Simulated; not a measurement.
# Li4NF (model structure): what the settings do to the optical spectrum, part 2 of 2

Settings are changed, step by step, from a base run on Li4NF (model structure). The structure is a model built here, which may or may not match a known phase. It was built so: All Cl replaced by F in the R-3m structure of Li4NCl.

DFT, PBE, plane-wave PAW, default files, scalar-relativistic, independent-particle optical response without local fields.

So far, electronic dielectric constant ε∞, mean over x, y and z (by symmetry where fewer were run): step 3 (spectrum) 4.47.

## (7) Volume, -4 %

How does the response follow a deformation of the cell?

This step: DFT, PBE, plane-wave PAW, default files, scalar-relativistic, independent-particle optical response without local fields.

Input file input.yaml:

```yaml
crystal:
  lattice:
    - [1.7103516754, 0.9874720002, 5.8038703301]
    - [-1.7103516754, 0.9874720002, 5.8038703301]
    - [0.0, -1.9749440004, 5.8038703301]
  atoms:
    - { symbol: F, position: [0.5, 0.5, 0.5] }
    - { symbol: "N", position: [0.0, 0.0, 0.0] }
    - { symbol: Li, position: [0.3515434435, 0.3515434435, 0.3515434435] }
    - { symbol: Li, position: [0.6484565565, 0.6484565565, 0.6484565565] }
    - { symbol: Li, position: [0.1084656008, 0.1084656008, 0.1084656008] }
    - { symbol: Li, position: [0.8915343992, 0.8915343992, 0.8915343992] }
kpoints:
  mp_grid: { grid: [8, 8, 8] }
scf:
  occupations: { method: fixed }
hamiltonian:
  xc: pbe
  pseudopotentials: { kind: paw }
output:
  optics:
    e_range: [0, 20]
    de: 0.05
    sigma: 0.15
    nscf_kmesh: { grid: [8, 8, 8] }
    bands: auto
```

Started as:

```
$ dft run input.yaml --threads 2 --pin off --max-ram 5120MiB --backend cpu --events-out ev --progress --plain --runs-dir out
```

The job ended after 60 s (2 threads of Arm Neoverse V2, shared host; peak memory 0.9 GiB; 2 min of CPU time).

Read-outs, printed or worked out from the files:

```
electronic dielectric constant ε∞, mean over x, y and z (by symmetry where fewer were run)                                                          : 4.351
absorption onset, first axis (α over 10⁴ cm⁻¹, or the direct gap if that lies higher)                                                               : 0.8931 eV
main peak of Im epsilon, first axis                                                                                                                 : 8.944 eV
photocurrent from vertical transitions in a film 500 nm thick on a perfect mirror (two passes), AM1.5G, no front reflection, all carriers collected : 50.29 mA/cm²
least direct gap on the mesh                                                                                                                        : 0.8880 eV
spectra valid up to                                                                                                                                 : 41.67 eV
program's estimate of the k-sum error in Im epsilon                                                                                                 : 0.07 %
electrons in the f-sum                                                                                                                              : 15.53
```

The atoms keep their fractional positions in the strained cell; they aren't relaxed.

The Im ε, E ∥ x or y has structure finer than the step of the table below, so its rows give means over 1 eV, whole bins alone (the curve runs from 0 to 20 eV). Peaks (eV: height): base run 1.1: 1.50, 4.0: 5.13, 7.7: 3.30, 8.8: 5.19, 15.3: 1.39; volume, -4 % 1.2: 1.35, 4.1: 4.89, 8.0: 3.28, 8.9: 5.23, 15.6: 1.45.

The runs together, line E ∥ x or y. Im ε, E ∥ x or y against photon energy; means over each step:

```csv
photon energy (eV),base run,"volume, -4 %"
1,0.988,0.757
2,0.801,0.830
3,2.55,2.34
4,4.02,4.14
5,1.92,2.04
6,0.586,0.698
7,0.859,0.472
8,2.70,2.46
9,4.08,4.11
10,2.12,2.46
11,1.85,2.08
12,0.634,0.804
13,1.14,0.908
14,1.15,1.23
15,1.18,1.13
16,0.997,1.19
17,0.577,0.761
18,0.445,0.436
19,0.473,0.504
```

ε∞ goes from 4.47 to 4.35, the least direct gap goes from 0.776 to 0.888 eV, the onset goes from 0.781 to 0.893 eV and the main peak goes from 8.74 to 8.94 eV, at about the same cost.

## (8) Bands of the ground state alone

The geometry of step 3 again, with the band count changed.

How many empty bands does the window need?

Edit input.yaml of step 7 so:

```diff
@@ -2,5 +2,5 @@
   lattice:
-    - [1.7103516754, 0.9874720002, 5.8038703301]
-    - [-1.7103516754, 0.9874720002, 5.8038703301]
-    - [0.0, -1.9749440004, 5.8038703301]
+    - [1.7337840622, 1.001000695, 5.883385284]
+    - [-1.7337840622, 1.001000695, 5.883385284]
+    - [0.0, -2.00200139, 5.883385284]
   atoms:
@@ -16,2 +16,3 @@
   occupations: { method: fixed }
+  n_extra_bands: 18
 hamiltonian:
@@ -25,2 +26,2 @@
     nscf_kmesh: { grid: [8, 8, 8] }
-    bands: auto
+    bands: scf
```

The job ended after 29 s (2 threads; peak memory 0.74 GiB).

This step gave:

- electronic dielectric constant ε∞, mean over x, y and z (by symmetry where fewer were run): 4.377
- absorption onset, first axis (α over 10⁴ cm⁻¹, or the direct gap if that lies higher): 0.7800 eV
- main peak of Im epsilon, first axis: 8.740 eV
- photocurrent from vertical transitions in a film 500 nm thick on a perfect mirror (two passes), AM1.5G, no front reflection, all carriers collected: 53.86 mA/cm²
- least direct gap on the mesh: 0.7761 eV
- bands summed: 30
- spectra valid up to: 17.81 eV
- program's estimate of the k-sum error in Im epsilon: 0.11 %
- electrons in the f-sum: 10.47

The runs together, line E ∥ x or y. Table of Im ε, E ∥ x or y by photon energy; read off at these points:

```csv
photon energy (eV),base run,bands of the ground state alone
0.00,0,0
0.50,0.00352,0.00353
1.00,1.44,1.44
1.10,1.50,1.50
1.50,1.22,1.22
2.00,0.749,0.749
2.50,0.552,0.552
3.00,2.83,2.83
3.50,4.41,4.41
4.00,5.06,5.06
4.50,2.26,2.26
5.00,2.15,2.15
5.50,0.993,0.993
6.00,0.558,0.557
6.50,0.349,0.349
7.00,0.564,0.564
7.50,2.50,2.50
7.70,3.30,3.31
8.00,2.39,2.39
8.50,3.69,3.71
8.75,5.19,5.20
9.00,4.17,4.17
9.50,2.84,2.84
10.00,1.95,1.95
10.50,2.18,2.18
10.65,2.35,2.35
11.00,2.05,2.05
11.50,0.821,0.821
12.00,0.563,0.564
12.50,0.786,0.789
13.00,1.14,1.14
13.50,1.26,1.26
14.00,1.10,1.10
14.50,1.09,1.09
15.00,1.10,1.10
15.50,1.27,1.27
16.00,0.956,0.956
16.50,0.829,0.828
17.00,0.558,0.559
17.50,0.425,0.426
18.00,0.398,-
18.50,0.525,-
19.00,0.474,-
19.50,0.408,-
20.00,0.407,-
```

ε∞ goes from 4.47 to 4.38, the least direct gap stays at 0.776 eV, the onset hardly moves (0.7811 to 0.7800 eV) and the main peak stays at 8.74 eV, in 49 % of the base run's time. This run lacks the estimate for the higher bands; the summed bands alone gave 4.45 in the other.

## (9) Cost and result

Missteps, static runs and runs along another axis are left out of this table.

Times are for 2 threads of Arm Neoverse V2, shared host. Results by setting:

```csv
no.,run,"main peak of Im epsilon, first axis (eV)","absorption onset, first axis (α over 10⁴ cm⁻¹, or the direct gap if that lies higher) (eV)",least direct gap on the mesh (eV),"electronic dielectric constant ε∞, mean over x, y and z (by symmetry where fewer were run)",time,memory (GiB)
1,spectrum,8.741,0.7811,0.7761,4.472,60 s,0.91
2,"line width, 0.05 eV",3.961,0.7937,0.7761,4.467,66 s,0.9
3,norm-conserving files,8.743,0.7865,0.7812,4.463,93 s,1.4
4,"volume, -4 %",8.944,0.8931,0.8880,4.351,60 s,0.9
5,bands of the ground state alone,8.740,0.7800,0.7761,4.377,29 s,0.74
```

## (10) Outcome

| Property | Result |
| --- | --- |
| electronic dielectric constant ε∞, mean over x, y and z (by symmetry where fewer were run) (independent particles) | 4.47 |
| absorption onset, first axis (α over 10⁴ cm⁻¹, or the direct gap if that lies higher) | 0.781 eV |
| main peak of Im epsilon, first axis | 8.74 eV |
| centre of weight of the strongest loss peak in the window, first axis | 11.7 eV |
| photocurrent from vertical transitions in a film 500 nm thick on a perfect mirror (two passes), AM1.5G, no front reflection, all carriers collected | 53.8 mA/cm² |

ε∞, missteps apart, moves most in “volume, -4 %” (-3 %) and “bands of the ground state alone, against the summed bands alone” (-2 %). It changes by under 1 % in “norm-conserving files” and “line width, 0.05 eV”. Absorption passes 10⁴ cm⁻¹ from the direct gap on, 0.78 eV, in the infrared, so it absorbs across the visible. Excitons and phonon-assisted transitions are missing, and so are local fields; PBE gaps are as a rule too small, which pulls the onset down and ε∞ up. In the base run ε includes the program's bounded estimate of what the bands above those summed add.

[Logs are printed without paths, hosts, clocks, repeated set-up lines and the standing remarks that a program may print on its own settings, such as how far it seeks lower states.]

[Hosts, paths, dates, database ids (printed as entryN), source tags and the programs' standing remarks are cut or masked in the printed files.]
